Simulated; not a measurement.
# AcCl3 (P6_3/m): Pb_Ac, q = 0

Wanted: the geometry of Pb_Ac at charge 0 in AcCl3 (P6_3/m), and the states that it brings. We take a cell of 48 host atoms with 1 Ac taken out and 1 Pb put in.

Calculated with an electronic-structure code; plane-wave PAW DFT, r2SCAN; relaxation and single points of a defect supercell.

This is a report of a sequence of runs, with most program output left out.

### 1. The starting structure

The cell holds 48 atoms: 11 Ac, 36 Cl and 1 Pb. Its edges and angles: a = 13.349 Å, b = 13.349 Å, c = 9.138 Å, α = 90.0°, β = 90.0°, γ = 120.0°. It derives from AcCl3 (space group P6_3/m). Nearest the centre at fractional (0.333, 0.333, 0.625): Pb29 at 0.00 Å, Cl34 at 3.04 Å, Cl47 at 3.04 Å, Cl37 at 3.04 Å, Cl40 at 3.05 Å, Cl16 at 3.05 Å, Cl44 at 3.05 Å, Cl20 at 3.05 Å.

Coordinates:

```xyz
48
Lattice="11.5605 6.6745 0.0000 -11.5605 6.6745 0.0000 0.0000 0.0000 9.1380" Properties=species:S:1:pos:R:3 pbc="T T T"
Ac   -3.8535    2.2248    3.4267
Ac    3.8535    2.2248    3.4267
Ac    0.0000    8.8993    3.4267
Ac   -7.7070    4.4497    1.1422
Ac    0.0000    4.4497    1.1422
Ac    7.7070    4.4497    1.1422
Cl   -5.6900    4.6468    3.4267
Cl    2.0171    4.6468    3.4267
Cl   -1.8365   11.3213    3.4267
Cl   -3.0158    4.0702    1.1422
Cl    4.6913    4.0702    1.1422
Cl    0.8378   10.7447    1.1422
Cl    1.8365    2.0276    1.1422
Cl   -2.0171    8.7021    1.1422
Cl    5.6900    8.7021    1.1422
Cl   -0.8378    2.6042    3.4267
Cl   -4.6913    9.2787    3.4267
Cl    3.0158    9.2787    3.4267
Cl   -8.8863    6.0979    3.4267
Cl   -1.1793    6.0979    3.4267
Cl    6.5277    6.0979    3.4267
Cl   -6.5277    7.2511    1.1422
Cl    1.1793    7.2511    1.1422
Cl    8.8863    7.2511    1.1422
Ac   -3.8535    2.2248    7.9957
Ac    3.8535    2.2248    7.9957
Ac    0.0000    8.8993    7.9957
Ac   -7.7070    4.4497    5.7112
Pb    0.0000    4.4497    5.7112
Ac    7.7070    4.4497    5.7112
Cl   -5.6900    4.6468    7.9957
Cl    2.0171    4.6468    7.9957
Cl   -1.8365   11.3213    7.9957
Cl   -3.0158    4.0702    5.7112
Cl    4.6913    4.0702    5.7112
Cl    0.8378   10.7447    5.7112
Cl    1.8365    2.0276    5.7112
Cl   -2.0171    8.7021    5.7112
Cl    5.6900    8.7021    5.7112
Cl   -0.8378    2.6042    7.9957
Cl   -4.6913    9.2787    7.9957
Cl    3.0158    9.2787    7.9957
Cl   -8.8863    6.0979    7.9957
Cl   -1.1793    6.0979    7.9957
Cl    6.5277    6.0979    7.9957
Cl   -6.5277    7.2511    5.7112
Cl    1.1793    7.2511    5.7112
Cl    8.8863    7.2511    5.7112
```

The host's dielectric constants go in as inputs: (3.43, 3.43, 3.72) for the electrons alone, (7.27, 7.27, 9.66) with the ions, from a response run on this crystal (DFPT, PBEsol) at that run's own cell.

The cell's shortest repeat is 9.1 Å.

The total moment is held at 1 μB.

### 2. Relaxation, r2SCAN

Each atom starts 0.05 Å or so off its site in a random direction: a symmetric start keeps its symmetry, and would miss off-centre moves and Jahn–Teller distortions. Forces are taken at one point at (¼, ¼, ¼). The electron count is odd, so at least one spin is unpaired; this run locks the moment at 1 μB.

q0_M1.relax/input.yaml reads:

```yaml
crystal:
  lattice:
    - [11.56053824, 6.67447992, 0.0]
    - [-11.56053829, 6.67447984, 0.0]
    - [0.0, 0.0, 4.56897723]
  atoms:
    - { symbol: Ac, position: [0.0, 0.33333333, 0.75] }
    - { symbol: Ac, position: [0.33333333, 0.0, 0.75] }
    - { symbol: Ac, position: [0.66666667, 0.66666667, 0.75] }
    - { symbol: Ac, position: [0.0, 0.66666667, 0.25] }
    - { symbol: Ac, position: [0.33333333, 0.33333333, 0.25] }
    - { symbol: Ac, position: [0.66666667, 0.0, 0.25] }
    - { symbol: Cl, position: [0.10201087, 0.59420012, 0.75] }
    - { symbol: Cl, position: [0.43534421, 0.26086679, 0.75] }
    - { symbol: Cl, position: [0.76867754, 0.92753346, 0.75] }
    - { symbol: Cl, position: [0.17447742, 0.43534421, 0.25] }
    - { symbol: Cl, position: [0.50781075, 0.10201087, 0.25] }
    - { symbol: Cl, position: [0.84114408, 0.76867754, 0.25] }
    - { symbol: Cl, position: [0.23132246, 0.07246654, 0.25] }
    - { symbol: Cl, position: [0.56465579, 0.73913321, 0.25] }
    - { symbol: Cl, position: [0.89798913, 0.40579988, 0.25] }
    - { symbol: Cl, position: [0.15885592, 0.23132246, 0.75] }
    - { symbol: Cl, position: [0.49218925, 0.89798913, 0.75] }
    - { symbol: Cl, position: [0.82552258, 0.56465579, 0.75] }
    - { symbol: Cl, position: [0.07246654, 0.84114408, 0.75] }
    - { symbol: Cl, position: [0.40579988, 0.50781075, 0.75] }
    - { symbol: Cl, position: [0.73913321, 0.17447742, 0.75] }
    - { symbol: Cl, position: [0.26086679, 0.82552258, 0.25] }
    - { symbol: Cl, position: [0.59420012, 0.49218925, 0.25] }
    - { symbol: Cl, position: [0.92753346, 0.15885592, 0.25] }
  supercell: [1, 1, 2]
  defects: [{ substitution: { at: 28, symbol: Pb } }]
basis:
  ecutwfc: 500
  xc_grid: 2
hamiltonian:
  xc: r2scan
kpoints:
  mp_grid: { grid: [1, 1, 1], shift: [0.25, 0.25, 0.25] }
magnetization:
  spin_polarized: true
  initial_magnetization: 1
  spin_locking: { lock_magnetization: hard }
scf:
  occupations: { method: fixed }
  max_iter: 60
output:
  forces: true
  charged_corrections: { epsilon: [3.43, 3.43, 3.72], static_epsilon: [7.27, 7.27, 9.66] }
relax:
  f_tol: 0.02
  max_steps: 80
  random_displacement: { amplitude: 0.05, seed: 9764 }
checkpoint:
  write: "../q0_M1.relax.run"
  compress: false
  write_wavefunctions: true
  write_every: 100000
```

Command:

```
$ dft run input.yaml --threads 4 --pin off --max-ram 7536MiB --backend cpu --events-out ev --progress --plain --runs-dir out
```

The job ended after 11 min (4 threads of Arm Neoverse V1, shared host; peak memory 5.5 GiB; 43 min of CPU time).

The steps of the relaxation:

```
step  energy less that of the first step (eV)  largest force component (eV/Å)
   1                                   0.0000                          0.4271
   2                                  -0.1789                          0.3679
   3                                  -0.2658                          0.0345
   4                                  -0.2677                          0.0132
```

The atoms that moved most (Å, from the sites as typed, ahead of the random displacement, the mean shift of all atoms taken out):

| atom | dx | dy | dz | length |
| --- | --- | --- | --- | --- |
| Ac26 | -0.035 | 0.016 | -0.011 | 0.040 |
| Ac2 | -0.034 | 0.019 | 0.007 | 0.039 |
| Ac1 | 0.035 | 0.017 | 0.007 | 0.039 |
| Ac3 | 0.000 | -0.038 | 0.008 | 0.039 |
| Ac27 | 0.003 | -0.035 | -0.009 | 0.036 |
| Ac25 | 0.028 | 0.017 | -0.008 | 0.034 |
| Cl39 | 0.027 | 0.020 | -0.001 | 0.034 |
| Cl24 | 0.032 | 0.008 | -0.001 | 0.033 |

The largest force component ends at 0.0132 eV/Å, within the tolerance of 0.02 eV/Å. The energy fell by 0.27 eV, counted from the randomly displaced start.

Neighbours of Pb29 at the end:

| atom | distance (Å) |
| --- | --- |
| Cl34 | 3.003 |
| Cl47 | 3.013 |
| Cl44 | 3.017 |
| Cl40 | 3.019 |
| Cl37 | 3.025 |
| Cl32 | 3.025 |
| Cl20 | 3.027 |
| Cl16 | 3.029 |
| Cl8 | 3.034 |

### 3. Single point on the relaxed structure

This run also reports how far each state near the gap is spread, and the spin density at the nuclei.

q0_M1.point/input.yaml reads:

```yaml
crystal:
  checkpoint: "../q0_M1.relax.run"
  host: checkpoint
basis:
  ecutwfc: 500
  xc_grid: 2
hamiltonian:
  xc: r2scan
kpoints:
  mp_grid: { grid: [1, 1, 1], shift: [0.25, 0.25, 0.25] }
magnetization:
  spin_polarized: true
  initial_magnetization: 1
  spin_locking: { lock_magnetization: hard }
scf:
  occupations: { method: fixed }
  max_iter: 60
output:
  forces: true
  eigenvalues: true
  charged_corrections:
    epsilon: [3.43, 3.43, 3.72]
    static_epsilon: [7.27, 7.27, 9.66]
    defect_position: [0.333333, 0.333333, 0.625]
  eigenstates: { localisation: true }
  populations: true
  efg: {}
  band_densities: [{ bands: [v1, v1] }, { bands: [c1, c1] }]
  write_density: true
  write_potential: true
  volumetric_format: npy
  elf: true
checkpoint:
  read: "../q0_M1.relax.run"
  write: "../q0_M1.point.run"
  compress: false
  write_wavefunctions: false
  write_every: 100000
```

Elapsed: 1.7 min, on 4 threads; peak memory 5.3 GiB; 6.6 min of CPU time.

From eigenstates.tsv, first k-point; energies on the run's zero. The participation number counts the atoms that a state is spread over, of 48; bands count from 0.

| spin | band | energy (eV) | occupation | participation | largest share on | share |
| --- | --- | --- | --- | --- | --- | --- |
| down | 242 | 3.774 | 1.00 | 26.6 | Cl37 | 0.07 |
| down | 243 | 3.787 | 1.00 | 22.5 | Cl47 | 0.10 |
| down | 244 | 3.807 | 1.00 | 32.7 | Cl16 | 0.05 |
| down | 245 | 3.832 | 1.00 | 25.5 | Cl44 | 0.08 |
| down | 246 | 3.846 | 1.00 | 25.7 | Cl37 | 0.08 |
| down | 247 | 3.872 | 1.00 | 22.5 | Cl47 | 0.09 |
| down | 248 | 4.018 | 0.00 | 16.8 | Pb29 | 0.13 |
| down | 249 | 9.475 | 0.00 | 4.8 | Pb29 | 0.43 |
| down | 250 | 9.499 | 0.00 | 4.8 | Pb29 | 0.44 |
| down | 251 | 9.743 | 0.00 | 4.8 | Pb29 | 0.43 |
| down | 252 | 9.884 | 0.00 | 30.6 | Ac4 | 0.07 |
| up | 243 | 3.745 | 1.00 | 28.8 | Cl47 | 0.07 |
| up | 244 | 3.778 | 1.00 | 35.7 | Cl9 | 0.04 |
| up | 245 | 3.795 | 1.00 | 29.5 | Cl40 | 0.07 |
| up | 246 | 3.806 | 1.00 | 27.3 | Cl16 | 0.07 |
| up | 247 | 3.822 | 1.00 | 28.4 | Cl20 | 0.07 |
| up | 248 | 3.872 | 1.00 | 24.9 | Pb29 | 0.09 |
| up | 249 | 9.400 | 0.00 | 4.4 | Pb29 | 0.46 |
| up | 250 | 9.424 | 0.00 | 4.4 | Pb29 | 0.46 |
| up | 251 | 9.668 | 0.00 | 4.3 | Pb29 | 0.46 |
| up | 252 | 9.878 | 0.00 | 30.4 | Ac4 | 0.07 |
| up | 253 | 10.007 | 0.00 | 26.4 | Ac4 | 0.08 |

Under r2SCAN at one point at (¼, ¼, ¼), the highest filled state is spin up, spread over 25 of 48 atoms, and the lowest empty one, 0.15 eV above it, is spin down, spread over 17 of 48 atoms.

Valence electrons by atom (Löwdin), nearest atoms first, with the excess over far atoms of the same element, which can also hold differences between inequivalent host sites (the log counts sites from 0):

| atom | distance from the centre (Å) | electrons | excess |
| --- | --- | --- | --- |
| Pb29 | 0.02 | 13.021 | - |
| Cl37 | 3.01 | 7.220 | 0.034 |
| Cl34 | 3.01 | 7.220 | 0.034 |
| Cl47 | 3.01 | 7.220 | 0.034 |
| Cl8 | 3.02 | 7.224 | 0.038 |
| Cl16 | 3.02 | 7.225 | 0.039 |
| Cl32 | 3.02 | 7.225 | 0.039 |
| Cl40 | 3.02 | 7.224 | 0.038 |

The largest moments in the atoms' spheres: Pb29 0.12, Cl47 0.07, Cl37 0.07, Cl34 0.07, Cl40 0.06, Cl8 0.06 μB.

Isotropic hyperfine couplings from the contact spin densities (Fermi contact term with core polarisation, no dipolar part), the largest:

| atom | isotope | distance from the centre (Å) | contact spin density (e/Å³) | A (MHz) |
| --- | --- | --- | --- | --- |
| Pb29 | 207Pb | 0.02 | 111 | 15548.8 |
| Ac5 | 227Ac | 4.56 | -0.307 | -26.6 |
| Ac3 | 227Ac | 4.97 | -0.171 | -14.8 |
| Ac1 | 227Ac | 4.96 | -0.160 | -13.9 |
| Ac2 | 227Ac | 4.96 | -0.159 | -13.8 |
| Ac26 | 227Ac | 4.96 | -0.158 | -13.7 |
| Ac27 | 227Ac | 4.97 | -0.142 | -12.3 |
| Ac25 | 227Ac | 4.97 | -0.116 | -10.1 |
| Cl47 | 35Cl | 3.01 | 0.113 | 7.3 |
| Cl37 | 35Cl | 3.01 | 0.110 | 7.2 |

Spin density in the ab plane at fractional z = 0.625, through the centre, with atoms of Ac and Pb and Cl within 0.45 Å of it.

Ten even steps from '0' (-0.064 e/Å³) to '9' (0.056 e/Å³), each cell a mean:
```
55555566555555555555555555555555555555
55555555555555555555555555555555555555
55555555555555555555555555555555555555
55555555555555555555555555555555555555
55555555555555555555555555555555565555
55555555555555555555555555555555555555
55555555555555555555555555555555555555
55555555555555555555555555555555555555
55555555555555555555555555555555555555
55555555555555555555555555555555555555
55555555555555555555555567655555555555
55555566555555555555675798655555555555
55556897555555555556885676555555555555
55557867865556665556765555555555555565
55555578655676676555555555555555655555
55555565556610476555555555555555555555
55555555567424765555555555555555555555
55555555567766555555555555555555555555
55555555555555555555555555555555555555
55555555555555555555555555555555555555
55555555678765555555555555555555555555
55555555677655555555555555555555555555
55555556765555555555555555555555555555
55555578865555555555555555555555555555
```
Columns run along a (13.3 Å), rows up along b (13.3 Å). Atoms in or near the plane, at fractional coordinates: Ac at (0.00, 0.67), Pb at (0.33, 0.33), Ac at (0.67, 0.00), Cl at (0.18, 0.44), Cl at (0.51, 0.10), Cl at (0.84, 0.77), Cl at (0.23, 0.07), Cl at (0.56, 0.74), Cl at (0.90, 0.41), Cl at (0.26, 0.83), Cl at (0.59, 0.49), Cl at (0.93, 0.16).

ELF of down spins in the ab plane at fractional z = 0.625, through the centre, with atoms of Ac and Pb and Cl within 0.45 Å of it. It is the smooth field of the valence electrons, not physical close to the nuclei.

Ten even steps from '0' (0.00) to '9' (0.89), each cell a mean:
```
00025676531111012321047611575100000000
00000111135775300000157777630000001110
00000003789998610000023432100001467652
00000148975899610000134555200147999972
00100279967997300025899998401699899961
57752279999973000379966897215985489722
55773147776410003799857983038998995357
01672011210000015899998630037888732662
26740000000000013678752111012342116741
75200000012100000111013676410000027877
10000024777510000001479999730000002333
42001589999610000015896689730000023566
73026888998400110148975899510002689999
61169845996223332158999986200047996799
21489989852332343136887641000489975897
01478886323200143101221000002689999862
10123311133101331000000000001467764211
63100000234333210000012210000011112467
97300000112221000013677640000000258999
97200001356653100379999850000003798669
84000147999985104898899730011016997689
41002699758983038974798324676316999998
00026999569951169988973476567513788753
00047999987410158887425730057400222100
```
Columns run along a (13.3 Å), rows up along b (13.3 Å). Atoms in or near the plane, at fractional coordinates: Ac at (0.00, 0.67), Pb at (0.33, 0.33), Ac at (0.67, 0.00), Cl at (0.18, 0.44), Cl at (0.51, 0.10), Cl at (0.84, 0.77), Cl at (0.23, 0.07), Cl at (0.56, 0.74), Cl at (0.90, 0.41), Cl at (0.26, 0.83), Cl at (0.59, 0.49), Cl at (0.93, 0.16).

Electrostatic potential energy in the ab plane at fractional z = 0.625, through the centre, with atoms of Ac and Pb and Cl within 0.45 Å of it. With pseudopotentials it is smooth inside the atoms' cores, unlike the true potential.

Ten even steps from '0' (-49 eV) to '9' (12 eV), each cell a mean:
```
99999999999999999999874023037899999999
99999999999999999999875223578999999999
99999999975468999999887778899999999999
99999998510158999999998899999999878999
98888997201489999999975689999974225899
66668887557999999998410279999720026888
10147899999999999984102589999632478863
81058999999999999986457999999888998512
31478999999999999999999999999999986303
46899999999999999999999999999999986422
88999999999999999999997557999999988777
99999987789999999999841027999999999889
99999631268999999998510159999999986568
99996200379987678898645799999999730037
99986335898632237899999999999998400269
99998889985244237999999999999998646899
99999999862232378999999999999999999999
99999999874346899999999999999999999999
89999999988889999999999999999999998656
89999999999999999998778999999999973003
99999999755799999852137999888899830026
99999985101589998410158887656788865689
99999962014899998433688741003689999999
99999975578999999889986217403789999999
```
Columns run along a (13.3 Å; values clipped at the 3rd and 97th percentile), rows up along b (13.3 Å). Atoms in or near the plane, at fractional coordinates: Ac at (0.00, 0.67), Pb at (0.33, 0.33), Ac at (0.67, 0.00), Cl at (0.18, 0.44), Cl at (0.51, 0.10), Cl at (0.84, 0.77), Cl at (0.23, 0.07), Cl at (0.56, 0.74), Cl at (0.90, 0.41), Cl at (0.26, 0.83), Cl at (0.59, 0.49), Cl at (0.93, 0.16).

### 4. A twin run

The same structure is run with another model, to see what that does to the forces and levels; the change is named below.

q0_M1.try1/input.yaml reads:

```yaml
crystal:
  lattice:
    - [11.56053824, 6.67447992, 0.0]
    - [-11.56053829, 6.67447984, 0.0]
    - [0.0, 0.0, 9.13795447]
  atoms:
    - { symbol: Ac, position: [0.00286562, 0.33344307, 0.37593192] }
    - { symbol: Ac, position: [0.33337339, 0.00321112, 0.37593367] }
[... 2 atom lines left out ...]
    - { symbol: Ac, position: [0.33337183, 0.33358341, 0.12561781] }
[... 2 atom lines left out ...]
    - { symbol: Cl, position: [0.43443931, 0.26194008, 0.37759053] }
[... 7 atom lines left out ...]
    - { symbol: Cl, position: [0.16053385, 0.23269828, 0.37774746] }
[... 3 atom lines left out ...]
    - { symbol: Cl, position: [0.40537429, 0.5067629, 0.37746125] }
[... 8 atom lines left out ...]
    - { symbol: Pb, position: [0.33332373, 0.33433796, 0.62587134] }
[... 2 atom lines left out ...]
    - { symbol: Cl, position: [0.43393559, 0.26156238, 0.8730369] }
[... 1 atom line left out ...]
    - { symbol: Cl, position: [0.17683029, 0.43562271, 0.62522865] }
    - { symbol: Cl, position: [0.50888995, 0.10355421, 0.62485868] }
[... 1 atom line left out ...]
    - { symbol: Cl, position: [0.23137829, 0.07465236, 0.62477089] }
[... 2 atom lines left out ...]
    - { symbol: Cl, position: [0.16052258, 0.23291038, 0.87264536] }
[... 3 atom lines left out ...]
    - { symbol: Cl, position: [0.40550523, 0.50658287, 0.87302645] }
[... 2 atom lines left out ...]
    - { symbol: Cl, position: [0.59213943, 0.49035688, 0.62551512] }
    - { symbol: Cl, position: [0.9276408, 0.15801879, 0.62524004] }
  host:
    repeats: [1, 1, 2]
    atoms:
      - { symbol: Ac, position: [0.0, 0.33333333, 0.75] }
      - { symbol: Ac, position: [0.33333333, 0.0, 0.75] }
      # ... 22 more atoms of the perfect host
basis:
  ecutwfc: 500
  xc_grid: 2
hamiltonian:
  xc: r2scan
  pseudopotentials: { kind: paw, source: dft }
kpoints:
  mp_grid: { grid: [1, 1, 1], shift: [0.25, 0.25, 0.25] }
magnetization:
  spin_polarized: true
  initial_magnetization: 1
  spin_locking: { lock_magnetization: hard }
scf:
  occupations: { method: fixed }
  max_iter: 60
output:
  forces: true
  eigenvalues: true
  charged_corrections:
    epsilon: [3.43, 3.43, 3.72]
    static_epsilon: [7.27, 7.27, 9.66]
    defect_position: [0.333333, 0.333333, 0.625]
```

Wall time 4.9 min (4 threads); peak memory 5.7 GiB.

The change under test: hamiltonian.pseudopotentials = {"kind": "paw", "source": "dft"}. Keys that steer the run, such as step limits, occupations and the start, can differ too, as the input shows.

With another functional, other potentials or another cell content the total energies don't compare. The largest force component is 0.012 eV/Å, against 0.013 at the end of the first run.

From the caveats of place-levels on the r2SCAN run of this state at one point at (¼, ¼, ¼), each cut to its opening words:

- charge 0 (1 μB): its displacements don't fall off away from the defect: farther atoms stand 0.028 Å off the host's places
- charge 0 (1 μB): flagged: stability check not made

### 5. Summary of results

```
charge                                                                 : 0
total moment                                                           : 1.00 μB, locked in the input
energy gained in the first finished relaxation of this state as set up : 0.27 eV, from the randomly displaced start
largest displacement from the ideal sites                              : 0.04 Å
neighbours of Pb29                                                     : Cl 3.00, Cl 3.01, Cl 3.02, Cl 3.02, Cl 3.03, Cl 3.03, Cl 3.03, Cl 3.03, Cl 3.03 Å
move of Pb29 off its site                                              : 0.01 Å
highest filled state at the first k-point                              : spin up, spread over 25 of 48 atoms
lowest empty state at the first k-point                                : 0.15 eV above it, spin down, spread over 17 of 48 atoms
largest moment in an atom's sphere                                     : 0.12 μB on Pb29
```

At charge 0 the cell relaxes by 0.27 eV from its start (a figure that depends in part on that start) in its first finished relaxation; after the last one (r2SCAN) atoms stand up to 0.04 Å from the ideal sites; at the first k-point the highest filled state is spread over 25 of 48 atoms and the lowest empty one lies 0.15 eV above it. place-levels (r2SCAN) holds charge 0 at 1 μB, and puts (0/−1) at 0.28 eV above the valence top, with a gap of 5.62 eV. The energy fell by 0.268 eV from the randomly displaced start; against the sites as typed, Ac26 ends farthest off, by 0.04 Å, once the mean shift is taken out. Under r2SCAN the spin or a carrier reads as spread out; as far as it is, those hyperfine couplings shrink as the cell grows and aren't those of a centre alone. Limits: one k-point off the zone centre stands for the whole zone; r2SCAN makes the gap too small and tends to spread out bound carriers; spin–orbit coupling, which can matter with heavy atoms, is left out.

[Logs are printed without paths, hosts, clocks, repeated set-up lines and the standing remarks that a program may print on its own settings, such as how far it seeks lower states.]

[Hosts, paths, dates, database ids (printed as entryN), source tags and the programs' standing remarks are cut or masked in the printed files.]

[A defect's name tells the site on which it was built; relaxed atoms can leave that site.]

[For some hosts the program warned that the k-mesh of the response run may be too coarse for force constants and the static dielectric constant; such warnings are not shown here.]
